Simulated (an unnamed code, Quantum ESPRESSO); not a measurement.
System: GaN, space group Fm-3m.

```xyz
2
Lattice="-2.0918 0.0000 2.0918 0.0000 2.0918 2.0918 -2.0918 2.0918 0.0000" Properties=species:S:1:pos:R:3 pbc="T T T"
Ga    0.0000    0.0000    0.0000
N    -2.0918    2.0918    2.0918
```

Level of theory: DFT LDA, scalar-relativistic, plane waves, PseudoDojo norm-conserving pseudopotentials, in the unnamed code. Run with cutoff 1142.88 eV, 12×12×12 k-mesh, fixed occupations.

No LO-TO term; unit eigenvectors of the mass-weighted matrix.

Question: What does the calculation give for the vibrational modes at Γ?

2 atoms give 6 modes, of which three are translations at zero and 3 are optical. In the optical mode the centre of mass rests, so N takes the share M(Ga)/(M(N) + M(Ga)) = 83 % of the kinetic energy. The highest mode in this list at Γ lies at 245.1 cm⁻¹.

Modes at Γ, with each element's share of the kinetic energy:

| mode | frequency (cm⁻¹) | symmetry | Ga % | N % |
| --- | --- | --- | --- | --- |
| 1 | 0.0 | T1u | 83 | 17 |
| 2 | 0.0 | T1u | 83 | 17 |
| 3 | 0.0 | T1u | 83 | 17 |
| 4 | 245.1 | T1u | 17 | 83 |
| 5 | 245.1 | T1u | 17 | 83 |
| 6 | 245.1 | T1u | 17 | 83 |

Displacements in mode 4 (245.1 cm⁻¹), the largest set to 1:
```
Ga1  0.00  0.01 -0.20
N2   0.00 -0.05  1.00
```

Cost of the run (unnamed code, DFPT phonons, LDA, GaN, 2 atoms, k-mesh 12×12×12, cutoff 1142.9 eV): 12 s of wall time on 4 threads of Arm Neoverse V1, shared host.

[Host names and launcher messages were left out of these logs when they were recorded.]

[Logs are printed without paths, hosts, clocks, repeated set-up lines and the standing remarks that a program may print on its own settings, such as how far it seeks lower states.]

[Hosts, paths, dates, database ids (printed as entryN), source tags and the programs' standing remarks are cut or masked in the printed files.]

[This study's Quantum ESPRESSO runs used version 7.5.]
